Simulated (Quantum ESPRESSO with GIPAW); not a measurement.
# Working through the 1H shielding tensor of C2H3N

A GIPAW calculation (PBEsol, plane-wave PAW, Quantum ESPRESSO with GIPAW in a patched development version; no macroscopic shape term) gives this shielding tensor, in ppm and Cartesian axes, for one H site of C2H3N (atom 7; bound to C; site symmetry 1):

```
     23.907        0.291       -4.230
     -0.268       18.473        1.431
     -5.033        2.204       22.399
```

The cell is the Cmc2_1 form of a database entry, atoms relaxed, static and at 0 K.

Reference lines, from the same functional and files: 1H: δ = (29.71 − σ) / 1.204, zero at TMS, fitted to 11 measured values, from Ca(BH4)2, Ca(OH)2, CsH2PO4, LiBH4, LiH, MgH2, NaH, NaOH and NH4H2PO4, with a scatter of 0.61 ppm r.m.s., with σ taken with the shape term of a sphere (6.4 ppm here). Kinds of site that fitted badly were split off after the misses were seen, so the scatter is that of the points kept.

**Task.** Find the isotropic shielding, the principal values, span and skew, and the reduced anisotropy and asymmetry, and turn them into shifts.

1. The isotropic value is a third of the trace: (23.907 + 18.473 + 22.399) / 3 = 21.59 ppm.

2. Line positions depend to first order on the symmetric part alone, (σ + σᵀ)/2. The antisymmetric part, at most 0.40 ppm here, drops out. Less the isotropic value, the symmetric part is

```
      2.314        0.011       -4.632
      0.011       -3.120        1.818
     -4.632        1.818        0.806
```

3. For this traceless matrix D, let p = tr(D²)/6 = 10.87 and q = det(D)/2 = 26.63. With φ = arccos(q / p^(3/2)) / 3 = 14.01°, the eigenvalues are 2√p cos(φ + 120°·m): 6.40, -1.82 and -4.58. So σ11 = 17.01, σ22 = 19.78 and σ33 = 27.99 ppm.

4. Span Ω = σ33 − σ11 = 10.98 ppm. Skew κ = 3(σ_iso − σ22)/Ω = 0.50.

5. In the Haeberlen order, zz is the value farthest from σ_iso (27.99), yy the nearest (19.78). The reduced anisotropy is σ_zz − σ_iso = 6.40 ppm and η = (σ_yy − σ_xx)/(σ_zz − σ_iso) = 0.43.

6. On the shift scale δ = (29.71 − σ − 6.40) / 1.204: δ_iso = 1.43 ppm, δ11 = 5.24, δ22 = 2.94, δ33 = -3.89 ppm. From the shielding alone, a static powder pattern of a rigid site has its edges at δ11 and δ33 and its peak at δ22; dipolar couplings among these abundant spins would blur it. The line's scatter, 0.61 ppm, is the least error to expect on δ_iso. The slope was fitted to isotropic values, so its use on principal values is an assumption. The sphere's term is a rough estimate taken as isotropic; its anisotropy can move the principal values by a few ppm, most in hexagonal and trigonal cells, where this build's susceptibility is unreliable.

Measured cost of this study's runs, whether or not they are used above (PBEsol, H3C2N, 12 atoms, k-mesh 4×4×2, cutoff 55 Ry), all on 4 MPI ranks of Arm Neoverse V1, shared host:

| program | run | wall time |
| --- | --- | --- |
| Quantum ESPRESSO's pw.x | SCF | 18 s |
| Quantum ESPRESSO's gipaw.x | NMR shieldings | 2.3 min |

Each time is that of one step. Some steps read the files of earlier runs, which need not all be listed here.

[Banner, clock, file and message-heading lines were taken out of the pw.x and gipaw.x logs.]

[Logs are printed without paths, hosts, clocks, repeated set-up lines and the standing remarks that a program may print on its own settings, such as how far it seeks lower states.]

[Hosts, paths, dates, database ids (printed as entryN), source tags and the programs' standing remarks are cut or masked in the printed files.]

[This study's Quantum ESPRESSO runs used a patched development version (8.0dev).]
